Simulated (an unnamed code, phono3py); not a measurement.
# Heat carried by phonons in NaI (Fm-3m)

Aim: the lattice thermal conductivity of NaI against temperature, and which phonons carry it.

Measurements to reproduce:
- thermal conductivity 1.8 W/m/K near room temperature (given in “Combining the AFLOW GIBBS and Elastic Libraries to efficiently and robustly screen thermo-mechanical properties of solids”, 2017, arXiv:1611.05714)
- thermal conductivity 1.8 W/m/K near room temperature (given in “Predicting the lattice thermal conductivity of solids by solving the Boltzmann transport equation: AFLOW - AAPL an automated, accurate and efficient framework”, 2017, arXiv:1611.05481)

Program: the unnamed code. Level of theory: DFT LDA, scalar-relativistic, plane waves, PAW, in the first sound run; inputs show where later runs differ. Results are calculated unless marked as measured.

## Step 1: The starting structure

The structure is cubic, space group Fm-3m (No. 225). The conventional cell has a = 6.473 Å, b = 6.473 Å, c = 6.473 Å, α = 90.00°, β = 90.00°, γ = 90.00°. Nearest to Na lie 6 I at 3.24 Å. I has 6 Na at 3.24 Å nearest. Farther neighbours and most contacts between anions are not listed.

## Step 2: A first coarse run

Before spending time, one coarse run tells the gap and the pressure of the starting cell.

File input.yaml:

```yaml
crystal:
  lattice:
    - [0.0, 3.2364, 3.2364]
    - [3.2364, 0.0, 3.2364]
    - [3.2364, 3.2364, 0.0]
  atoms:
    - { symbol: Na, position: [0.0, 0.0, 0.0] }
    - { symbol: I, position: [0.5, 0.5, 0.5] }
kpoints:
  mp_grid: { grid: [6, 6, 6] }
hamiltonian:
  xc: lda
scf:
  occupations: { method: gaussian, width: 0.1 }
output:
  forces: true
  stress: true
  eigenvalues: true
```

Launch:

```console
$ dft run input.yaml --threads 8 --pin off --max-ram 16384MiB --backend cpu --events-out ev --progress --plain --runs-dir out
```

Numbers of over 12 decimals in the logs are rounded to 6 here.

Log:

```text
Engine: dft, x86_64-unknown-linux-gnu
Pseudopotentials: kind: paw
Pseudopotential: Na, paw, valence charge 9, recommended cutoff 420 eV (normal), Na.paw
Pseudopotential: I, paw, valence charge 17, recommended cutoff 420 eV (normal), I.paw
Functional definition: SPW92
  exchange = slater_x
  correlation = pw_c
Crystal: 2 atoms, lattice volume = 67.798 Å³
Basis set: ecut = 420 eV, 1363 PW (Γ)
Bands: 17, of which v1, the nominal top of the filled ones, is band 13 counted from 1 (12 counted from 0)
Symmetry: 48 space group operations
Space group: Fm-3m (ITA 225), of the structure as read, at distance tolerance 4.1e-5 Å
k-points: 16 of 216
Non-local potential: Na, projectors of the file, l = 0: 3, l = 1: 2, l = 2: 1
Non-local potential: I, projectors of the file, l = 0: 2, l = 1: 2, l = 2: 2, l = 3: 2
PAW form: soft (Blöchl's): semilocal exchange-correlation on the pseudo side does not see the compensation charge
PAW frozen core: Na, regenerated for the run's functional, and the local potential with it (the file was generated under x = pbe(κ = 0.804, μ = 0.219515), c = pbe(β = 0.066725))
PAW frozen core: I, regenerated for the run's functional, and the local potential with it (the file was generated under x = pbe(κ = 0.804, μ = 0.219515), c = pbe(β = 0.066725))
PAW one-centre angular grid: Na, 110 points (default); XC on 64 Gauss nodes
PAW one-centre angular grid: I, 590 points (default); XC on 64 Gauss nodes
Initial density: superposition of atomic densities (neutral atoms: chi_scale 0, normalization atom), corrected by the library's trained network
Initial wavefunctions: pseudopotential atomic-orbital guess
Functional: x = slater, c = lda
SCF iter   1: F=—  HF=-8824.979557 eV  |F-HF|=—  |Δ(HF+E_count)|=         —  Δρ=5.26e-3  dr2=7.51e-3  ethr=1.77e-3  ⟨swp⟩=5.8  Hψ=1459  notcnv=0
preconditioner: auto → none  [insulator: Δε(μ)=3.323 eV  Ē_g=10.446 eV  σ=0.100 eV  W_gap=1.00  n_scr=14 (ndim 8)  ℏωp=12.8 eV  f_vac=0.068  D(μ)=0.00/eV (n_scr^D=0)  ε∞_Penn≈2.5]
SCF iter   2: F=—  HF=-8824.974754 eV  |F-HF|=—  |Δ(HF+E_count)|=   4.80e-3  Δρ=1.90e-3  dr2=1.68e-3  ethr=2.89e-5  ⟨swp⟩=2.1  Hψ=593  notcnv=0
SCF iter   3: F=—  HF=-8824.974472 eV  |F-HF|=—  |Δ(HF+E_count)|=   2.81e-4  Δρ=6.79e-4  dr2=2.57e-4  ethr=6.45e-6  ⟨swp⟩=2.2  Hψ=440  notcnv=0
SCF iter   4: F=—  HF=-8824.974390 eV  |F-HF|=—  |Δ(HF+E_count)|=   8.16e-5  Δρ=2.09e-4  dr2=1.40e-5  ethr=9.87e-7  ⟨swp⟩=2.6  Hψ=389  notcnv=0
SCF iter   5: F=—  HF=-8824.974394 eV  |F-HF|=—  |Δ(HF+E_count)|=   3.57e-6  Δρ=1.21e-5  dr2=1.37e-7  ethr=5.39e-8  ⟨swp⟩=1.1  Hψ=276  notcnv=0
SCF iter   6: F=-8824.974394 eV  HF=-8824.974394 eV  |F-HF|=5.46e-9  |Δ(HF+E_count)|=   1.03e-8  Δρ=3.07e-6  dr2=6.93e-9  ethr=3.85e-10  ⟨swp⟩=5.8  Hψ=1163  notcnv=0
SCF 1 converged in 6 iterations: F = -8824.974394 eV  dr2 = 6.93e-9
  greatest PAW one-centre occupation: 1.000 electrons in one spin orbital (limit 2), on the I atom at site 1 (counted from 0), in its partial waves of l = 2
SCF converged after 6 iterations
Free energy (F): -8824.974394 eV
Harris-Foulkes:  -8824.974394 eV  (|F-HF|=5.46e-9)
Internal energy: -8824.974394 eV  (E = F + TS)
E sigma→0 (E₀):  -8824.974394 eV
Fermi energy:    4.442581 eV
--- Per-component energies (eV) ---
  E_band       = -619.891501
  E_kinetic    = 310.456339
  E_local      = -3356.109300  (includes V_loc(G=0)·N_el)
  E_nonlocal   = 31.348120
  E_hartree    = 1517.054764
  E_xc         = -165.444759
  E_vxc        = -178.323103  (∫ρ·V_xc dr)
  E_paw        = -4905.351595  (= ΣΔE_a)
  E_vpaw       = -461.377935  (= ΣTr[D̂ρ^β])
  E_aug_tail   = 0.000050  (compensation charges beyond the density's cutoff)
  E_ewald      = -2257.850118
  E_core_change = 0.922105  (= ΣΔE_core)
  E_smearing   = -0.000000  (= −TS)
  E_closure    = -0.000000  (closes the sum)
  Σ components = -8824.974394   (vs F -8824.974394, Δ=0.00e0)
--- Forces (eV/Å), atoms counted from 1 ---
  atom   1  Na    -0.00000000     0.00000000    -0.00000000
  atom   2  I      0.00000000    -0.00000000     0.00000000
  max |Σ_I F_I| component: 3.88e-29 eV/Å
--- Stress (GPa, compression-positive) ---
       -1.637343      -0.000000      -0.000000
       -0.000000      -1.637343      -0.000000
       -0.000000      -0.000000      -1.637343
  P = ⅓ Tr σ = -1.6373 GPa (-16.373 kbar)
--- Band table (eV; the first three rows and the last of 16) ---
  k-point 0: bands = [... 9 lower, -8.3504, 2.7745, 2.7745, 2.7745, 6.1074, 10.6109, 10.6109, 10.6109]
  k-point 1: bands = [... 9 lower, -8.2769, 2.0057, 2.6981, 2.6981, 6.9494, 10.0831, 10.7947, 10.7947]
  k-point 2: bands = [... 9 lower, -8.1214, 0.9572, 2.5556, 2.5556, 7.6354, 10.3486, 10.3486, 10.5650]
  k-point 15: bands = [... 9 lower, -7.9562, 1.0624, 1.6408, 1.8601, 7.9290, 9.1259, 11.1705, 11.2069]
```

The job ended after 0.61 s (8 threads of Intel Xeon at 2.70GHz, shared host; peak memory 0.36 GiB).

The column dr2 measures how far the density is from self-consistency, as an energy; F and HF (Harris–Foulkes) agree once it is small.

This step gave:

```
pressure          : -1.637 GPa
gap on the k-mesh : 3.333 eV
volume per atom   : 33.90 Å³
```

The start is under -1.6 GPa at this level and looks like an insulator or semiconductor on this mesh.

## Step 3: Relaxation

Phonons are second derivatives about a minimum, so cell and atoms are relaxed first, inside the symmetry of the start.

input.yaml, the sections that differ from step 2:

```yaml
scf:
  occupations: { method: gaussian, width: 0.02 }
output:
  forces: true
  stress: true
  eigenvalues: true
  write_density: true
  write_potential: true
  elf: true
  volumetric_format: npy
relax:
  adjacent_minimum: "off"
  f_tol: 0.005
  max_steps: 80
  cell: { stress_tol: 0.05 }
# crystal, kpoints, hamiltonian: as in step 2
```

Log:

```text
[...]
Crystal: 2 atoms, lattice volume = 67.798 Å³
Basis set: ecut = 420 eV, 1363 PW (Γ)
Bands: 17, of which v1, the nominal top of the filled ones, is band 13 counted from 1 (12 counted from 0)
Symmetry: 48 space group operations
[...]
k-points: 16 of 216
[...]
SCF iter   1: F=—  HF=-8824.979585 eV  |F-HF|=—  |Δ(HF+E_count)|=         —  Δρ=5.25e-3  dr2=7.50e-3  ethr=1.77e-3  ⟨swp⟩=6.2  Hψ=1483  notcnv=0
[...]
SCF iter   6: F=-8824.974394 eV  HF=-8824.974394 eV  |F-HF|=5.92e-9  |Δ(HF+E_count)|=   6.99e-9  Δρ=3.29e-6  dr2=7.61e-9  ethr=3.85e-10  ⟨swp⟩=10.3  Hψ=1865  notcnv=0
SCF 1 converged in 6 iterations: F = -8824.974394 eV  dr2 = 7.61e-9
[...]
relax step   1: F+E_penalty+E_count = -8824.97439401 eV  Δ(F+E_penalty+E_count) = +0.000e0 eV  max|allowed force component| = 1.119e-28 eV/Å  Δτ_max = 0.0000 Å  P = -1.637 GPa  Ω = 67.798 Å³  (6 SCF iters, dr2 threshold 1.00e-7 eV, accepted)
Crystal: 2 atoms, lattice volume = 64.528 Å³
Basis set: ecut = 420 eV, 1243 PW (Γ)
[...]
iter 1 solved again at ethr=1.26e-5 eV; its pass at ethr=3.10e-3 eV (dr2=3.29e-3 eV) is discarded
[...]
SCF iter   5: F=-8825.001406 eV  HF=-8825.001406 eV  |F-HF|=1.75e-10  |Δ(HF+E_count)|=   1.11e-7  Δρ=6.25e-6  dr2=1.74e-8  ethr=7.69e-10  ⟨swp⟩=10.8  Hψ=2071  notcnv=0
SCF 2 converged in 5 iterations: F = -8825.001406 eV  dr2 = 1.74e-8
  Residual-converged pass: ⟨swp⟩=1.0  Hψ=336  notcnv=0  max |occ|·‖R‖ = 7.0e-9 eV (tolerance 1.0e-8 eV)  dr2=1.74e-8  dr2_onsite=5.52e-9  max |Δocc| = 0.0e0
relax step   2: F+E_penalty+E_count = -8825.00140554 eV  Δ(F+E_penalty+E_count) = -2.701e-2 eV  max|allowed force component| = 8.921e-29 eV/Å  Δτ_max = 0.0000 Å  P = -0.936 GPa  Ω = 64.528 Å³  energy of the carried Pulay correction = +3.782e-4 eV  (5 SCF iters, dr2 threshold 2.00e-7 eV, accepted)
Crystal: 2 atoms, lattice volume = 60.631 Å³
[...]
SCF iter   5: F=-8825.011154 eV  HF=-8825.011154 eV  |F-HF|=1.18e-9  |Δ(HF+E_count)|=   1.53e-7  Δρ=7.44e-6  dr2=1.99e-8  ethr=7.69e-10  ⟨swp⟩=10.9  Hψ=2114  notcnv=0
SCF 3 converged in 5 iterations: F = -8825.011154 eV  dr2 = 1.99e-8
relax step   3: F+E_penalty+E_count = -8825.01115430 eV  Δ(F+E_penalty+E_count) = -9.749e-3 eV  max|allowed force component| = 1.427e-29 eV/Å  Δτ_max = 0.0000 Å  P = +0.246 GPa  Ω = 60.631 Å³  energy of the carried Pulay correction = +8.541e-4 eV  (5 SCF iters, dr2 threshold 2.00e-7 eV, accepted)
[...]
relax step   4: F+E_penalty+E_count = -8825.01158449 eV  Δ(F+E_penalty+E_count) = -4.302e-4 eV  max|allowed force component| = 2.286e-29 eV/Å  Δτ_max = 0.0000 Å  P = -0.024 GPa  Ω = 61.403 Å³  energy of the carried Pulay correction = +7.575e-4 eV  (4 SCF iters, dr2 threshold 1.51e-7 eV, accepted)
[...]
SCF iter   1: F=—  HF=-8825.010784 eV  |F-HF|=—  |Δ(HF+E_count)|=         —  Δρ=7.56e-5  dr2=6.20e-7  ethr=3.59e-6  ⟨swp⟩=2.4  Hψ=2124  notcnv=0
eigensolver tolerance schedule: the retry pair's looser diagonalisation over-reported the residual by 1506.86 of it (diagonalisation noise at an unbounded share of the residual, at the tolerance the schedule requests for it); recorded, not acted on — ethr = c·dr2/N_el stays at c = 1.0e-1
[...]
SCF iter   2: F=—  HF=-8825.010782 eV  |F-HF|=—  |Δ(HF+E_count)|=   1.62e-6  Δρ=3.57e-5  dr2=1.04e-7  ethr=2.38e-9  ⟨swp⟩=2.2  Hψ=496  notcnv=0
[...]
SCF iter   5: F=-8825.010782 eV  HF=-8825.010782 eV  |F-HF|=0.00e0  |Δ(HF+E_count)|=  1.42e-10  Δρ=1.92e-7  dr2=8.16e-12  ethr=1.00e-12  ⟨swp⟩=6.6  Hψ=1289  notcnv=0
SCF 5 converged in 5 iterations: F = -8825.010782 eV  dr2 = 8.16e-12
relax step   5: F+E_penalty+E_count = -8825.01078197 eV  Δ(F+E_penalty+E_count) = +8.025e-4 eV  max|allowed force component| = 1.270e-29 eV/Å  Δτ_max = 0.0000 Å  P = -0.024 GPa  Ω = 61.403 Å³  stress off target by 2.41e-2 GPa  SCF on the basis re-selected at this cell (its energy is not comparable with the rows above)  (5 SCF iters)
basis re-selected at this cell: Δ(F+E_penalty+E_count) = +8.025e-4 eV, ΔP = -0.000 GPa vs the last step (what re-selecting the basis moved, of the pressure what is left beyond the Pulay correction that the steps carried, after the strain that the cell walked since its last selection, with what the two solves' SCF thresholds leave and, on support functions, any second-order correction that the steps lacked; it is no measure of the basis error at this ecutwfc). The dense FFT grid was sized anew with the basis: this SCF ran on 30×30×30 points, the steps before it on 32×32×32, so part of this shift can come from that change (see relax.cell in the input reference). [rest of the remark cut]
SCF converged after 5 iterations
Free energy (F): -8825.010782 eV
[...]
Internal energy: -8825.010782 eV  (E = F + TS)
E sigma→0 (E₀):  -8825.010782 eV
Fermi energy:    5.545331 eV
[...]
--- Stress (GPa, compression-positive) ---
       -0.024073      -0.000000      -0.000000
       -0.000000      -0.024073       0.000000
       -0.000000      -0.000000      -0.024073
  P = ⅓ Tr σ = -0.0241 GPa (-0.241 kbar)
--- Band table (eV; the first three rows and the last of 16) ---
  k-point 0: bands = [... 9 lower, -7.6655, 3.7374, 3.7374, 3.7374, 7.3531, 11.5741, 11.5741, 11.5741]
  k-point 1: bands = [... 9 lower, -7.5683, 2.8404, 3.6419, 3.6419, 8.2445, 11.0930, 11.8063, 11.8063]
  k-point 2: bands = [... 9 lower, -7.3593, 1.6170, 3.4660, 3.4660, 8.7177, 11.4034, 11.4034, 12.0363]
  k-point 15: bands = [... 9 lower, -7.1380, 1.7130, 2.3845, 2.6456, 9.0615, 10.0575, 12.4680, 12.4963]
--- Relaxed structure (4 steps of the walk, 4 accepted, 1 SCFs on fresh bases) ---
  F+E_penalty+E_count = -8825.01078197 eV   max|allowed force component| = 1.270e-29 eV/Å   (the final SCF, on the basis selected at the relaxed cell)
  cell:  # Å, volume = 61.4032 Å³
    - [0, 3.131269, 3.131269]
    - [3.131269, 0, 3.131269]
    - [3.131269, 3.131269, 0]
  atoms:
    - { symbol: Na, position: [0, 0, 0] }
    - { symbol: I, position: [0.5, 0.5, 0.5] }
```

Wall time 2.5 s (8 threads); peak memory 0.4 GiB.

Relaxation path:

```tsv
step	energy less that of the first step (eV)	largest force component (eV/Å)	pressure (GPa)	volume (Å³)
1	0.0000	0.0000	-1.64	67.80
2	-0.0270	0.0000	-0.94	64.53
3	-0.0368	0.0000	0.25	60.63
4	-0.0372	0.0000	-0.02	61.40
5*	-0.0364	0.0000	-0.02	61.40
```

Relaxation steps marked * repeat the geometry before them on a plane-wave basis chosen anew for their cell, so energy and pressure can jump there.

The run keeps the 48 symmetry operations that it works with, so distortions that break them were not tested.

```tsv
conventional cell, symmetrised	before	after	change
a (Å)	6.473	6.263	-3.2 %
b (Å)	6.473	6.263	-3.2 %
c (Å)	6.473	6.263	-3.2 %
volume (Å³/atom)	33.90	30.70	-9.4 %
```

Final coordinates:

```xyz
2
Lattice="0.0000 3.1313 3.1313 3.1313 0.0000 3.1313 3.1313 3.1313 0.0000" Properties=species:S:1:pos:R:3 pbc="T T T"
Na    0.0000    0.0000    0.0000
I     3.1313    3.1313    3.1313
```

This step gave:

```
pressure          : -0.02407 GPa
gap on the k-mesh : 3.616 eV
volume per atom   : 30.70 Å³
```

ELF in the ac plane of the conventional cell at fractional y = 0.000, with atoms of Na and I within 0.2 Å of it. It is the smooth field of the valence electrons, not physical close to the nuclei.

Values, 9 rows by 16 columns, each cell a mean:
```
0.49 0.45 0.10 0.18 0.65 0.72 0.59 0.40 0.37 0.51 0.68 0.74 0.39 0.05 0.32 0.50
0.16 0.12 0.08 0.09 0.31 0.60 0.71 0.72 0.71 0.72 0.68 0.45 0.15 0.06 0.10 0.15
0.70 0.69 0.57 0.31 0.11 0.13 0.22 0.26 0.27 0.24 0.16 0.08 0.20 0.48 0.66 0.70
0.46 0.58 0.70 0.70 0.35 0.04 0.20 0.42 0.44 0.33 0.07 0.16 0.61 0.74 0.64 0.51
0.29 0.40 0.65 0.75 0.42 0.07 0.45 0.48 0.39 0.55 0.17 0.19 0.69 0.71 0.53 0.28
0.57 0.65 0.72 0.66 0.29 0.04 0.12 0.29 0.33 0.20 0.04 0.14 0.53 0.72 0.68 0.60
0.61 0.58 0.45 0.20 0.09 0.21 0.37 0.43 0.43 0.41 0.29 0.13 0.14 0.35 0.54 0.60
0.20 0.12 0.04 0.11 0.42 0.69 0.72 0.68 0.67 0.70 0.71 0.56 0.23 0.04 0.07 0.17
0.44 0.52 0.15 0.18 0.68 0.72 0.56 0.33 0.33 0.44 0.66 0.75 0.41 0.06 0.40 0.51
```
Columns run along a (6.3 Å), rows up along c (6.3 Å), edges of the conventional cell, whose origin can differ from the input's. Atoms in or near the plane, at fractional coordinates: Na at (0.00, 0.00), Na at (0.50, 0.50), I at (0.50, 0.00), I at (0.00, 0.50).

Valence density in the ac plane of the conventional cell at fractional y = 0.000, with atoms of Na and I within 0.2 Å of it. It is the smooth field of the valence electrons, not physical close to the nuclei.

Ten steps, logarithmic in the rise over the least value, from '0' (0 e/Å³) to '9' (17 e/Å³), each cell a mean:
```
96201247985310048
53000135653210014
00000122332100000
00000001111000000
11000000000000011
32100000000000123
64310003541001235
97420026984001358
98421027995001369
86320015763001257
43210001220000234
22100000000000112
10000000100000001
00000012221000000
21000123443100002
75100236874210036
97201248996310059
```
Columns run along a (6.3 Å), rows up along c (6.3 Å), edges of the conventional cell, whose origin can differ from the input's. Atoms in or near the plane, at fractional coordinates: Na at (0.00, 0.00), Na at (0.50, 0.50), I at (0.50, 0.00), I at (0.00, 0.50).

Electrostatic potential energy in the ac plane of the conventional cell at fractional y = 0.000, with atoms of Na and I within 0.2 Å of it. With pseudopotentials it is smooth inside the atoms' cores, unlike the true potential.

Ten even steps from '_' (-40 eV) to '@' (9 eV), each cell a mean:
```
__::%%@@@@%%++##@@@@++**@@@@%%++__
==##%%@@@@@@**++**++++%%@@@@@@%%++
%%@@@@@@@@@@%%##****%%@@@@@@@@@@%%
@@@@@@@@@@@@@@@@@@@@@@@@@@@@@@@@@@
@@@@@@@@@@@@@@@@@@@@@@@@@@@@@@@@@@
**##%%@@@@@@@@@@%%%%@@@@@@@@@@%%**
**++##@@@@@@%%##++**%%@@@@@@%%++++
@@##++%%@@@@##::____**%%@@@@**++@@
@@%%++%%@@@@##..____++%%@@@@****@@
%%****%%@@@@%%==..::##@@@@@@##++##
++**%%@@@@@@@@%%####%%@@@@@@%%**++
%%%%@@@@@@@@@@@@@@@@@@@@@@@@@@@@%%
@@@@@@@@@@@@@@@@@@@@@@@@@@@@@@@@@@
@@@@@@@@@@@@@@%%%%%%@@@@@@@@@@@@@@
##%%@@@@@@@@%%**++++##%%@@@@@@%%%%
..++%%@@@@%%****%%##++##@@@@@@##::
__..##@@@@%%++%%@@@@****@@@@%%==__
```
Columns run along a (6.3 Å; values clipped at the 3rd and 97th percentile), rows up along c (6.3 Å), edges of the conventional cell, whose origin can differ from the input's. Atoms in or near the plane, at fractional coordinates: Na at (0.00, 0.00), Na at (0.50, 0.50), I at (0.50, 0.00), I at (0.00, 0.50).

The relaxation ends with a pressure of -0.02 GPa.

[end of part 1 of 4]

[Logs are printed without paths, hosts, clocks, repeated set-up lines and the standing remarks that a program may print on its own settings, such as how far it seeks lower states.]

[Hosts, paths, dates, database ids (printed as entryN), source tags and the programs' standing remarks are cut or masked in the printed files.]

[A step with changed settings may run another functional than the one named; its input shows which.]
